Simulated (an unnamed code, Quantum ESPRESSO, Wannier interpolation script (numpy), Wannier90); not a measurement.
## SnAs: intrinsic spin Hall effect

How well does SnAs turn a charge current into a spin current?

Main program and level: unnamed code; PBE, plane waves, spinors with spin–orbit coupling; Wannier interpolation.

The database entry behind the starting cell differs from later determinations by our own check (an axis about 0.7 % short against later determinations), so it need not match the best structure at ambient conditions.

### Step 1. Set-up

The structure is cubic, space group Fm-3m (No. 225). The conventional cell has a = 5.681 Å, b = 5.681 Å, c = 5.681 Å, α = 90.00°, β = 90.00°, γ = 90.00°. Sn has 6 As at 2.84 Å nearest. As has 6 Sn at 2.84 Å nearest. Farther neighbours are not listed.

Coordinates:

```cif
data_structure
_symmetry_space_group_name_H-M 'P 1'
_symmetry_Int_Tables_number 1
_cell_length_a 4.0171
_cell_length_b 4.0171
_cell_length_c 4.0171
_cell_angle_alpha 60.000
_cell_angle_beta 60.000
_cell_angle_gamma 60.000
_cell_volume 45.84
loop_
_atom_site_label
_atom_site_type_symbol
_atom_site_fract_x
_atom_site_fract_y
_atom_site_fract_z
_atom_site_occupancy
Sn1 Sn 0.00000 0.00000 0.00000 1
As2 As 0.50000 0.50000 0.50000 1
```

The cell is taken from the Crystallography Open Database. 

### Step 2. Self-consistent run

Without spin–orbit coupling the spin Hall conductivity of a non-magnetic crystal vanishes, so the run uses two-component states. It also sets the energy scale for the windows of the Wannier step. A path through the zone is solved too, as a test for the model.

Input file input.yaml:

```yaml
crystal:
  lattice:
    - [0.0, 2.8405, 2.8405]
    - [2.8405, 0.0, 2.8405]
    - [2.8405, 2.8405, 0.0]
  atoms:
    - { symbol: Sn, position: [0.0, 0.0, 0.0] }
    - { symbol: As, position: [0.5, 0.5, 0.5] }
kpoints:
  mp_grid: { grid: [6, 6, 6] }
  band_path:
    path:
      - [0.0, 0.0, 0.0]
      - [0.5, 0.0, 0.5]
      - [0.625, 0.25, 0.625]
      - [0.375, 0.375, 0.75]
      - [0.0, 0.0, 0.0]
      - [0.5, 0.5, 0.5]
    npoints: 15
scf:
  occupations: { method: fermi_dirac, width: 0.05 }
  n_extra_bands: 9
  max_iter: 120
hamiltonian:
  xc: pbe
  pseudopotentials: { kind: nc_fr }
magnetization:
  noncollinear: true
  spin_orbit: true
basis:
  ecutwfc: 910.0
output:
  write_bands: true
  eigenvalues: true
checkpoint:
  write: ck
```

Launch:

```bash
dft run input.yaml --threads 2 --pin off --max-ram 6144MiB --backend cpu --events-out ev --progress --plain --runs-dir out
```

Numbers of over 12 decimals in the logs are rounded to 6 here.

The log of the run:

```text
Warning: basis.ecutwfc = 910 eV is below the records' recommended 1142.878222 eV, and the density's cutoff is lower with it unless basis.ecutrho_ratio is high enough to keep the records' density cutoff: compare with a run at a higher cutoff
scf.n_extra_bands = 9 over 29 filled bands (N_el = 29.0): the run solves 38 bands
Engine: dft, aarch64-unknown-linux-gnu
Pseudopotentials: kind: nc_fr
Pseudopotential: Sn, nc_fr, valence charge 14, recommended cutoff 979.609905 eV (normal), Sn.nc_fr.paw (PseudoDojo's, or run here from an input of PseudoDojo's: the run reads no file of this project's for it)
Pseudopotential: As, nc_fr, valence charge 15, recommended cutoff 1142.878222 eV (normal), As.nc_fr.paw (PseudoDojo's, or run here from an input of PseudoDojo's: the run reads no file of this project's for it)
Functional definition: PBE
  parameter kappa = 0.804
  parameter beta = 0.066725
  exchange = pbe_x(kappa = kappa, mu = beta*pi^2/3)
  correlation = pbe_c(beta = beta)
non-collinear run that drives no moment, with spin-orbit: no starting moment large enough to seed its density (crystal.atoms[].spin), no starting occupations that ask for one, no magnetisation constraint and no magnetic field, so the semilocal B_xc is pinned to zero
Crystal: 2 atoms, lattice volume = 45.837 Å³
Basis set: ecut = 910 eV, 2837 PW (Γ)
Bands: 38, of which v1, the nominal top of the filled ones, is band 29 counted from 1 (28 counted from 0)
Symmetry: 48 space group operations + 48 with time reversal
Magnetic group: BNS 225.117 (UNI 1619), of the structure as read, at distance tolerance 3.6e-5 Å
k-points: 16 of 216
Projection manifold: j_resolved (fully-relativistic pseudo-atomic orbitals)
Non-local potential: Sn, projectors of the file, l = 0: 2, l = 1: 4, l = 2: 4, l = 3: 4
Non-local potential: As, projectors of the file, l = 0: 2, l = 1: 4, l = 2: 4
Initial density: superposition of atomic densities (chi_scale 0.1, normalization cell, long waves kept (reshape's long-wave potential 0.00 eV rms))
Initial wavefunctions: pseudopotential atomic-orbital guess
Functional: x = pbe(κ = 0.804, μ = 0.219515), c = pbe(β = 0.066725)
SCF iter   1: F=—  HF=-5029.552384 eV  |F-HF|=—  |Δ(HF+E_count)|=         —  Δρ=2.37e-2  dr2=1.59e-1  dr2_m=0.00e0 (ungated)  ethr=3.10e-3  |M|=0.00e0 ∫|m|=0.00e0 μB  |m|>n=0.0e0 m-floor=0.0e0 τ_xc=0.0e0  β_m=0.30  ⟨swp⟩=8.4  Hψ=1523  notcnv=0  defer=2
preconditioner: auto → none  [insulator: Δε(μ)=0.256 eV  Ē_g=18.421 eV  σ=0.050 eV  W_gap=0.84  n_scr=14 (ndim 8)  ℏωp=23.9 eV  f_vac=0.000  D(μ)=0.62/eV (n_scr^D=0)  ε∞_Penn≈2.7]
SCF iter   2: F=—  HF=-5029.531628 eV  |F-HF|=—  |Δ(HF+E_count)|=   2.08e-2  Δρ=1.50e-2  dr2=6.46e-2  dr2_m=0.00e0 (ungated)  ethr=5.47e-4  |M|=0.00e0 ∫|m|=0.00e0 μB  |m|>n=0.0e0 m-floor=0.0e0 τ_xc=0.0e0  β_m=0.56  ⟨swp⟩=1.6  Hψ=384  notcnv=0  defer=12
SCF iter   3: F=—  HF=-5029.526528 eV  |F-HF|=—  |Δ(HF+E_count)|=   5.10e-3  Δρ=3.12e-3  dr2=2.60e-3  dr2_m=0.00e0 (ungated)  ethr=2.23e-4  |M|=0.00e0 ∫|m|=0.00e0 μB  |m|>n=0.0e0 m-floor=0.0e0 τ_xc=0.0e0  β_m=0.56  ⟨swp⟩=2.0  Hψ=564  notcnv=0  defer=40
SCF iter   4: F=—  HF=-5029.526129 eV  |F-HF|=—  |Δ(HF+E_count)|=   3.99e-4  Δρ=1.31e-3  dr2=2.55e-4  dr2_m=0.00e0 (ungated)  ethr=8.95e-6  |M|=0.00e0 ∫|m|=0.00e0 μB  |m|>n=0.0e0 m-floor=0.0e0 τ_xc=0.0e0  β_m=0.67  ⟨swp⟩=2.0  Hψ=346  notcnv=0  defer=40
SCF iter   5: F=—  HF=-5029.526195 eV  |F-HF|=—  |Δ(HF+E_count)|=   6.58e-5  Δρ=2.43e-4  dr2=2.41e-5  dr2_m=0.00e0 (ungated)  ethr=8.79e-7  |M|=0.00e0 ∫|m|=0.00e0 μB  |m|>n=0.0e0 m-floor=0.0e0 τ_xc=0.0e0  β_m=0.76  ⟨swp⟩=2.4  Hψ=487  notcnv=0  defer=40
SCF iter   6: F=—  HF=-5029.526243 eV  |F-HF|=—  |Δ(HF+E_count)|=   4.75e-5  Δρ=2.24e-5  dr2=2.48e-7  dr2_m=0.00e0 (ungated)  ethr=8.30e-8  |M|=0.00e0 ∫|m|=0.00e0 μB  |m|>n=0.0e0 m-floor=0.0e0 τ_xc=0.0e0  β_m=0.81  ⟨swp⟩=2.0  Hψ=512  notcnv=0  defer=40
SCF iter   7: F=-5029.526243 eV  HF=-5029.526243 eV  |F-HF|=1.33e-10  |Δ(HF+E_count)|=   1.30e-8  Δρ=2.87e-6  dr2=2.48e-9  dr2_m=0.00e0 (ungated)  ethr=3.45e-10  |M|=0.00e0 ∫|m|=0.00e0 μB  |m|>n=0.0e0 m-floor=0.0e0 τ_xc=0.0e0  ⟨swp⟩=8.7  Hψ=1024  notcnv=0
SCF 1 converged in 7 iterations: F = -5029.526243 eV  dr2 = 2.48e-9
NSCF: frozen V_eff on 76 k-points
SCF converged after 7 iterations
Magnetization: |M| = 0.0000 μB,  M = (+0.0000, +0.0000, +0.0000) μB
Absolute magnetization: 0.0000 μB (∫|m|)
  site 0: m = (+0.0000, +0.0000, +0.0000) μB, |m| = 0.0000 μB  (R = 1.17 Å)
  site 1: m = (+0.0000, +0.0000, +0.0000) μB, |m| = 0.0000 μB  (R = 1.17 Å)
Free energy (F): -5029.526243 eV
Harris-Foulkes:  -5029.526243 eV  (|F-HF|=1.33e-10)
Internal energy: -5029.519547 eV  (E = F + TS)
E sigma→0 (E₀):  -5029.522895 eV
Entropy (-TS):   -0.006695 eV (-3.348 meV/atom)
Fermi energy:    11.485435 eV
--- Per-component energies (eV) ---
  E_band       = -280.132660
  E_kinetic    = 3351.712289
  E_local      = -2874.398371  (includes V_loc(G=0)·N_el)
  E_nonlocal   = -2488.792745
  E_hartree    = 1255.497895
  E_xc         = -1247.211757
  E_vxc        = -779.652136  (∫ρ·V_xc dr)
  E_ewald      = -3026.326858
  E_smearing   = -0.006695  (= −TS)
  E_closure    = 0.000000  (closes the sum)
  Σ components = -5029.526243   (vs F -5029.526243, Δ=0.00e0)
--- Band table (eV; the first three rows and the last of 16) ---
  k-point 0: bands = [... 25 lower, 10.3336, 10.7831, 10.7831, 10.7831, 10.7831, 16.8439, 16.8439, 17.6229, ... 5 higher]
  k-point 1: bands = [... 25 lower, 10.5217, 10.8168, 10.8168, 12.0604, 12.0604, 15.4756, 15.4756, 15.9854, ... 5 higher]
  k-point 2: bands = [... 25 lower, 10.7619, 11.0014, 11.0014, 12.6401, 12.6401, 13.7721, 13.7721, 14.1554, ... 5 higher]
  k-point 15: bands = [... 25 lower, 6.2661, 7.4759, 7.4759, 11.0964, 11.0964, 15.8131, 15.8131, 16.1835, ... 5 higher]
```

The job ended after 26 s (2 threads of Arm Neoverse V1, shared host; peak memory 0.62 GiB; 51 s of CPU time).

Read from the output:

* Fermi energy: 11.49 eV

The run, held to time reversal, converged; its Fermi energy lies at 11.49 eV on this program's zero.

The cutoff lies under the one recommended for these potentials, to save time; total energies need not be converged at it.

### Step 3. The Wannier set

Hall sums need up to millions of k-points, far too many to solve directly. Wannier functions carry the Hamiltonian from a coarse mesh to any point. States in the frozen window are kept exactly on the mesh, and the wide outer window gives the s and p orbitals states to project on.

Trial orbitals: Sn 5s, Sn 5p, As 4s and As 4p (16 spinor functions). The windows are counted from the Fermi energy of the run before: outer to 13.3 eV above it, frozen to 2.5 eV.

input.yaml, the sections that differ from step 2:

```yaml
kpoints:
  mp_grid: { grid: [6, 6, 6] }
checkpoint:
  read: ck
  post_process_only: true
output:
  wannier:
    kmesh: [4, 4, 4]
    projections:
      - { species: Sn, l: s, shell: 5 }
      - { species: Sn, l: p, shell: 5 }
      - { species: As, l: s, shell: 4 }
      - { species: As, l: p, shell: 4 }
    seedname: w
    disentanglement: { window: [-1.74, 24.75], frozen_window: [-1.74, 13.94] }
# crystal, scf, hamiltonian, magnetization, basis: as in step 2
```

The log of the run:

```text
[...]
Crystal: 2 atoms, lattice volume = 45.837 Å³
Basis set: ecut = 910 eV, 2837 PW (Γ)
Bands: 38, of which v1, the nominal top of the filled ones, is band 29 counted from 1 (28 counted from 0)
[... 1 set-up line left out ...]
[...]
k-points: 16 of 216
Projection manifold: j_resolved (fully-relativistic pseudo-atomic orbitals)
[...]
Stability of the state it starts from, as read at its close in the noncollinear treatment: not read negative (Ritz values of 1 − χ₀K, real part plus size of imaginary part, from 0.95 to 1.1, by its mixing steps under the symmetry group of the SCF that read it)
[...]
NSCF: frozen V_eff on 16 k-points
SCF 1: post-processed at a frozen density
[...]
WARN: eigensolver did not converge in 2 slots of this pass, the one above among them; of largest residual over every band (k=0): 4 band(s) unlocked (lowest unlocked band 34, counted from 0; max residual 9.42e-5 eV among the unlocked bands, 9.42e-5 eV over every band); of lowest unlocked band (k=0): band 34
the Wannier pass solved 11 of the 64 points of its mesh, and has the states at the others by symmetry: states obtained by the crystal's operations at points that were solved too leave a residual of 5.45e-13 eV (read by the count's bands and the next), within 6.67e-6 eV
[...]
post-processed at a frozen density (a non-self-consistent diagonalisation pass)
Frozen density: held to its close (this run's Kohn–Sham map moves it by 1.007 times the closing residual that it is held to, a close tighter than 2.5e-8 e/Å³ being held as that figure; up to 4 times is held)
Magnetization: |M| = 0.0000 μB,  M = (+0.0000, +0.0000, +0.0000) μB
Absolute magnetization: 0.0000 μB (∫|m|)
  site 0: m = (+0.0000, +0.0000, +0.0000) μB, |m| = 0.0000 μB  (R = 1.17 Å)
  site 1: m = (+0.0000, +0.0000, +0.0000) μB, |m| = 0.0000 μB  (R = 1.17 Å)
Free energy (F): -5029.526243 eV
[...]
Internal energy: -5029.519547 eV  (E = F + TS)
E sigma→0 (E₀):  -5029.522895 eV
Entropy (-TS):   -0.006695 eV (-3.348 meV/atom)
Fermi energy:    11.485435 eV
[...]
--- Band table (eV; the first three rows and the last of 16) ---
  k-point 0: bands = [... 25 lower, 10.3336, 10.7831, 10.7831, 10.7831, 10.7831, 16.8439, 16.8439, 17.6229, ... 5 higher]
  k-point 1: bands = [... 25 lower, 10.5217, 10.8168, 10.8168, 12.0604, 12.0604, 15.4756, 15.4756, 15.9854, ... 5 higher]
  k-point 2: bands = [... 25 lower, 10.7619, 11.0014, 11.0014, 12.6401, 12.6401, 13.7721, 13.7721, 14.1554, ... 5 higher]
  k-point 15: bands = [... 25 lower, 6.2661, 7.4759, 7.4759, 11.0964, 11.0964, 15.8131, 15.8131, 16.1835, ... 5 higher]
```

Elapsed: 38 s, on 2 threads; peak memory 0.68 GiB; 75 s of CPU time.

The run warns that some states missed the solver's threshold; the test on the path below shows whether that reached the model.

The run wrote the overlaps, projections and energies for the next step.

### Step 4. Sums over the zone

Now the model is summed over the zone. Several meshes show the convergence; the finer ones use the symmetry of the state to skip equivalent points.

A script picks the subspace from the projections, lowers the spread by a short descent, and takes spin and orbital operators from the orthonormalised projections. Pairs of states closer than 0.02 eV are damped in the spin and orbital sums (the key broadening serves the optics alone). Meshes are rounded to multiples of the Wannier mesh, and the results are averaged over the point group, which imposes its zeros and equalities. The tops of the windows are set anew from the energies on the Wannier mesh. 

Input file berry.in:

```
seed = w
model = projections
fermi_energy = 11.48543
temperature = 300
threads = 2
electrons = 9
meshes = 28 28 28  64 64 64  96 96 96
reduce_mesh = true
outer_window = -1.74 23.01
frozen_window = -1.74 14.19
subspace_iterations = 15
spread_steps = 150
start = atomic
broadening = 0.1
bands_file = bands.tsv
path = 0 0 0  0.5 0 0.5  0.625 0.25 0.625  0.375 0.375 0.75  0 0 0  0.5 0.5 0.5
check_window = 1.5
```

Launch:

```bash
python berry.py berry.in
```

The log of the run:

```text
Wannier interpolation of Berry-phase quantities

 bands 50, functions 16, k-points 64 (4 4 4), neighbours 8
 states in the outer window: 18 to 28; frozen: 10 to 14
 subspace: Omega_I = 22.9120 A^2 after 15 iterations; least singular value of the projections 4.28e-01; spread descent 15 steps; share on the trial orbitals 0.9975
 total spread 33.2350 A^2
   n      centre (A)                     spread (A^2)
   1    0.0000    0.0000    0.0000     1.5612
   2    0.0000    0.0000    0.0000     1.5612
   3    0.0000    0.0000    0.0000     2.6812
   4    0.0000    0.0000    0.0000     2.6812
   5    0.0000    0.0000    0.0000     2.6813
   6    0.0000    0.0000    0.0000     2.6813
[...]
sums are averaged over 96 operations of the point group (48 with time reversal)
 Fermi level of the model for 9 electrons at 300 K: 11.7826 eV (+297 meV from the typed one)

 bands on the path within 1.5 eV of the Fermi level: miss against the run's own, r.m.s. 23.5 meV, largest 75 meV (422 levels)
 model ready after 3 s

 anomalous Hall conductivity at the Fermi level (S/cm)
   mesh            T = 0: yz          zx          xy    |  T: yz          zx          xy       seconds   points summed
   28   28   28          0.0         0.0         0.0  |         0.0         0.0         0.0       6.0     21952
   64   64   64          0.0         0.0         0.0  |         0.0         0.0         0.0       3.1      9280
   96   96   96          0.0         0.0         0.0  |         0.0         0.0         0.0       7.1     26432
 mesh 28 28 28: spin Hall z:xy x:yz y:zx     121.4     121.4     121.4; orbital   -1035.9   -1035.9   -1035.9; Nernst   0.000   0.000   0.000
 mesh 64 64 64: spin Hall z:xy x:yz y:zx     121.5     121.5     121.5; orbital   -1035.3   -1035.3   -1035.3; Nernst   0.000   0.000   0.000
 mesh 96 96 96: spin Hall z:xy x:yz y:zx     121.5     121.5     121.5; orbital   -1035.5   -1035.5   -1035.5; Nernst   0.000   0.000   0.000
 largest part removed by the averaging on the shifted mesh 28 28 28 (noise of model and mesh): ahc 0, shc 1, ohc 3

 at the Fermi level, T = 300 K: states below 9.000, density of states 0.625 /eV a cell
[...]
plasma energies xx yy zz (eV):    8.721    8.721    8.721
[...]
spin Hall conductivity ((hbar/e) S/cm); rows current, columns field
   x         0.0        0.0        0.0
             0.0        0.0      121.5
             0.0     -121.5        0.0
   y         0.0        0.0     -121.5
             0.0        0.0        0.0
           121.5        0.0        0.0
   z         0.0      121.5        0.0
          -121.5        0.0        0.0
             0.0        0.0        0.0
 orbital (atom-centred) Hall conductivity ((hbar/e) S/cm); rows current, columns field
   x         0.0        0.0        0.0
             0.0        0.0    -1035.5
             0.0     1035.5        0.0
   y         0.0        0.0     1035.5
             0.0        0.0        0.0
         -1035.5        0.0        0.0
   z         0.0    -1035.5        0.0
          1035.5        0.0        0.0
             0.0        0.0        0.0
[...]
done after 19 s
```

It took 20 s on 2 threads; peak memory 0.15 GiB.

The model's Fermi energy had to move by over 0.25 eV to hold the electrons, so its sums are not taken as properties.

This step gave:

```yaml
least_singular_value_of_the_projections: 0.4280
miss_along_the_path_near_the_fermi_energy_r_m_s: 0.02354 eV
miss_along_the_path_near_the_fermi_energy_largest: 0.07505 eV
```

### Step 5. Outcome

| Property | Result |
| --- | --- |
| Hall conductivities | none obtained |

**Reading.** No Hall value is taken from this chain: the model's Fermi energy moved too far, as told above.

[Logs and program files are shortened in this print: banners, set-up blocks, solver, clock and traceback lines can be left out without a mark of their own.]

[Logs are printed without paths, hosts, clocks, repeated set-up lines and the standing remarks that a program may print on its own settings, such as how far it seeks lower states.]

[Hosts, paths, dates, database ids (printed as entryN), source tags and the programs' standing remarks are cut or masked in the printed files.]

[Where a cell is said to come from a database of computed structures, the database is the Materials Project.]

[Lattice constants of own cells that a recipe calls measured were typed without a cited source.]

[This study's Quantum ESPRESSO runs used version 7.5.]
